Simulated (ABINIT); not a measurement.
# Beyond one shot: BeS (F-43m), part 3 of 3

Wanted: G0W0 and self-consistent gaps of BeS (F-43m), with the cost of the cycles.

ABINIT 10.8.3; PBE and many-body steps on it, plane waves. Known limits of the many-body steps: not at the basis limit; coarse k mesh.

So far. Step 10 (evGW, cycle 1): Against G0W0 in ABINIT (4×4×4 mesh, 39 bands, screening to 130.6 eV, Godby-Needs plasmon pole), the gap moves by +0.468 eV. Step 13 (evGW, cycle 2): Against the cycle before, the gap moves by +0.032 eV.

The database entry behind the starting cell differs from later determinations by our own check (0.1 to 0.3 % short, probably kX units), so it need not match the best structure at ambient conditions.

## (15) Screening, 4×4×4 mesh, 39 bands, screening to 130.6 eV

This step: RPA screening on PBE from quasiparticle energies, plane waves, norm-conserving pseudopotentials.

Input file run.abi:

```
acell 3*1.0 Angstrom
rprim 
  0.000000000000 2.425000000000 2.425000000000
  2.425000000000 -0.000000000000 2.425000000000
  2.425000000000 2.425000000000 -0.000000000000
ntypat 2
znucl 4 16
natom 2
typat 1 2
xred 
  0.000000000000 0.000000000000 0.000000000000
  0.250000000000 0.250000000000 0.250000000000
pp_dirpath "pseudos"
pseudos "Be.upf, S.upf"
ecut 38
ngkpt 4 4 4
nshiftk 1
shiftk 0 0 0
kptopt 1
chksymbreak 0
istwfk *1
occopt 1
irdwfk 1
optdriver 3
nband 39
ecuteps 4.8
inclvkb 2
awtr 1
symchi 1
irdqps 1
gwcalctyp 10
nqptdm 7
qptdm 
  0.2500000000 0.0000000000 0.0000000000
  0.5000000000 0.0000000000 0.0000000000
  0.2500000000 0.2500000000 0.0000000000
  0.5000000000 0.2500000000 0.0000000000
  -0.2500000000 0.2500000000 0.0000000000
  0.5000000000 0.5000000000 0.0000000000
  -0.2500000000 0.5000000000 0.2500000000
indata_prefix "in"
outdata_prefix "out"
tmpdata_prefix "tmp"
```

Input file mrgscr.stdin:

```
2
merged
q0_SCR
out_SCR
1
```

The run is started by

```sh
> OMP_NUM_THREADS=1 mpirun -n 4 abinit run.abi > log; mrgscr < mrgscr.stdin
```

Numbers of over 12 decimals in the logs are rounded to 6 here.

The program printed:

```text
.Version 10.8.3 of ABINIT. v10.8.2 released Aug 2026.

 Symmetries : space group F-4 3 m (#216); Bravais cF (face-center cubic)
[... echo of the input left out ...]
== DATASET  1 ==================================================================
-   mpi_nproc: 4, omp_nthreads: 1 (-1 if OMP is not activated)

--- !DatasetInfo
iteration_state: {dtset: 1, }
dimensions: {natom: 2, nkpt: 8, mband: 39, nsppol: 1, nspinor: 1, nspden: 1, mpw: 2180, }
cutoff_energies: {ecut:  38.0, pawecutdg:  -1.0, }
[...]
q-point number  1        q = ( 0.250000, 0.000000, 0.000000) [r.l.u.]
--------------------------------------------------------------------------------
[... chi0 elements left out ...]
  Average fulfillment of the sum rule on Im[epsilon] for q-point    2 :     87.74  [%]

--------------------------------------------------------------------------------
  q-point number  2        q = ( 0.500000, 0.000000, 0.000000) [r.l.u.]
--------------------------------------------------------------------------------
[... chi0 elements left out ...]
  Average fulfillment of the sum rule on Im[epsilon] for q-point    3 :     78.05  [%]

 [... 5 further q-points ...]
```

The job ended after 3.5 s (4 MPI ranks of Arm Neoverse V1, shared host; peak memory 0.37 GiB; 14 s of CPU time).

Numbers from this step:

| Property | Result |
| --- | --- |
| plasma frequency | 21.99 eV |
| plane waves in the screening matrix | 113 |

This screening reads the quasiparticle levels of the cycle before.

## (16) evGW, cycle 3

This step: evGW on PBE, plane waves, norm-conserving pseudopotentials.

run.abi, as its differences from that of step 15:

```diff
@@ -23,12 +23,10 @@
 irdwfk 1
-optdriver 3
+optdriver 4
 nband 39
-ecuteps 4.8
-inclvkb 2
-awtr 1
-symchi 1
-irdqps 1
 gwcalctyp 10
-nqptdm 7
-qptdm 
+ecutsigx 38
+symsigma 1
+nkptgw 8
+kptgw 
+  0.0000000000 0.0000000000 0.0000000000
   0.2500000000 0.0000000000 0.0000000000
@@ -40,2 +38,15 @@
   -0.2500000000 0.5000000000 0.2500000000
+bdgw 
+  1 9
+  1 9
+  1 9
+  1 9
+  1 9
+  1 9
+  1 9
+  1 9
+ecuteps 4.8
+irdscr 1
+ppmodel 1
+irdqps 1
 indata_prefix "in"
```

The run is started by

```sh
> OMP_NUM_THREADS=1 mpirun -n 4 abinit run.abi > log
```

The program printed:

```text
.Version 10.8.3 of ABINIT. v10.8.2 released Aug 2026.

 Symmetries : space group F-4 3 m (#216); Bravais cF (face-center cubic)
[... echo of the input left out ...]
== DATASET  1 ==================================================================
-   mpi_nproc: 4, omp_nthreads: 1 (-1 if OMP is not activated)

--- !DatasetInfo
iteration_state: {dtset: 1, }
dimensions: {natom: 2, nkpt: 8, mband: 39, nsppol: 1, nspinor: 1, nspden: 1, mpw: 2180, }
cutoff_energies: {ecut:  38.0, pawecutdg:  -1.0, }
[...]
.  kptgw no:  3; Maximum DeltaE = (   0.089   0.130) for band index:  2
[...]
.  kptgw no:  7; Maximum DeltaE = (  -0.038   0.014) for band index:  2
.  kptgw no:  8; Maximum DeltaE = (  -0.100   0.013) for band index:  2

== END DATASET(S) ==============================================================
================================================================================

 -outvars: echo values of variables after computation  --------
           etotal      0.0000000000E+00
            nband          39
             nkpt           8
          spgroup         216
 [... the other variables as echoed above ...]

 Calculation completed.
```

Elapsed: 14 s, on 4 MPI ranks; peak memory 0.59 GiB; 55 s of CPU time.

Numbers from this step:

```
quasiparticle gap on the mesh                         : 4.921 eV
gap of the density functional on the mesh             : 3.114 eV
k of the valence top                                  : 0, 0, 0
k of the conduction bottom                            : 0.5, 0.5, 0
least direct quasiparticle gap on the computed points : 7.821 eV
```

Against the cycle before, the gap moves by +0.002 eV.

## (17) The runs together

Times are wall times on 4 MPI ranks of Arm Neoverse V1, shared host, good to a factor of about two. A run's time includes the screening step that it read.

| run | mesh | bands | screening cutoff (eV) | DFT gap (eV) | gap on the mesh (eV) | direct (eV) | ε∞ used | time |
| --- | --- | --- | --- | --- | --- | --- | --- | --- |
| G0W0 | 4×4×4 | 39 | 130.6 | 3.114 | 4.419 | 7.238 | 5.74 | 6.7 s |
| evGW0, cycle 1 | 4×4×4 | 39 | 130.6 | 3.114 | 4.729 | 7.610 | 5.74 | 18 s |
| evGW0, cycle 2 | 4×4×4 | 39 | 130.6 | 3.114 | 4.604 | 7.458 | 5.74 | 18 s |
| evGW0, cycle 3 | 4×4×4 | 39 | 130.6 | 3.114 | 4.614 | 7.472 | 5.74 | 18 s |
| evGW, cycle 1 | 4×4×4 | 39 | 130.6 | 3.114 | 4.887 | 7.789 | 4.84 | 20 s |
| evGW, cycle 2 | 4×4×4 | 39 | 130.6 | 3.114 | 4.919 | 7.821 | 4.72 | 20 s |
| evGW, cycle 3 | 4×4×4 | 39 | 130.6 | 3.114 | 4.921 | 7.821 | 4.70 | 20 s |

## (18) What came out

```yaml
g0w0: 4.419 eV
evgw0_cycle_1: 4.729 eV
evgw0_cycle_2: 4.604 eV
evgw0_cycle_3: 4.614 eV
evgw_cycle_1: 4.887 eV
evgw_cycle_2: 4.919 eV
evgw_cycle_3: 4.921 eV
known_limits: not at the basis limit; coarse k mesh
```

Only the bands that the input lists are updated; the others, empty or deep, keep the functional's energies or take a rigid shift. The evGW loop starts from the last levels of evGW0, so its cycles and time come on top of those. evGW0 ends at 4.61 eV, +0.19 eV from G0W0, after 3 cycles that took 42 s beside the first screening; the last moved the gap by 0.010 eV. evGW ends at 4.92 eV, +0.50 eV from G0W0, after 3 cycles that took 59 s beside the first screening; the last moved the gap by 0.002 eV. The first cycle of evGW0 takes the full correction, without the factor Z, so it overshoots the one-shot value. Bands and cutoff are finite, so the gap is not at the basis limit. The miss can reach some tenths of an eV and take either sign; the mesh is an error of its own. The 4×4×4 mesh is coarse for this cell, which bears on the long-range parts of exchange and screening. In the updated screening the q = 0 part is built from Kohn-Sham bands under a rigid shift, the other q from the quasiparticle levels.

[Paths, hosts, dates, memory and timing lines, banners, echoed tables and standing remarks are left out of the program output.]

[Logs are printed without paths, hosts, clocks, repeated set-up lines and the standing remarks that a program may print on its own settings, such as how far it seeks lower states.]

[Runs of the session that timed out or met a known fault of the program may be left out.]

[Hosts, paths, dates, database ids (printed as entryN), source tags and the programs' standing remarks are cut or masked in the printed files.]

[G0W0 gaps are taken among the corrected bands and points alone; a level outside them can change the order at an edge.]

[Where the unnamed code stands beside ABINIT at settings called matched, ABINIT's density can come from a denser mesh and the files from another edition; pairs whose starting gaps differed by over 0.03 eV were left out, so agreement reads better than it is.]
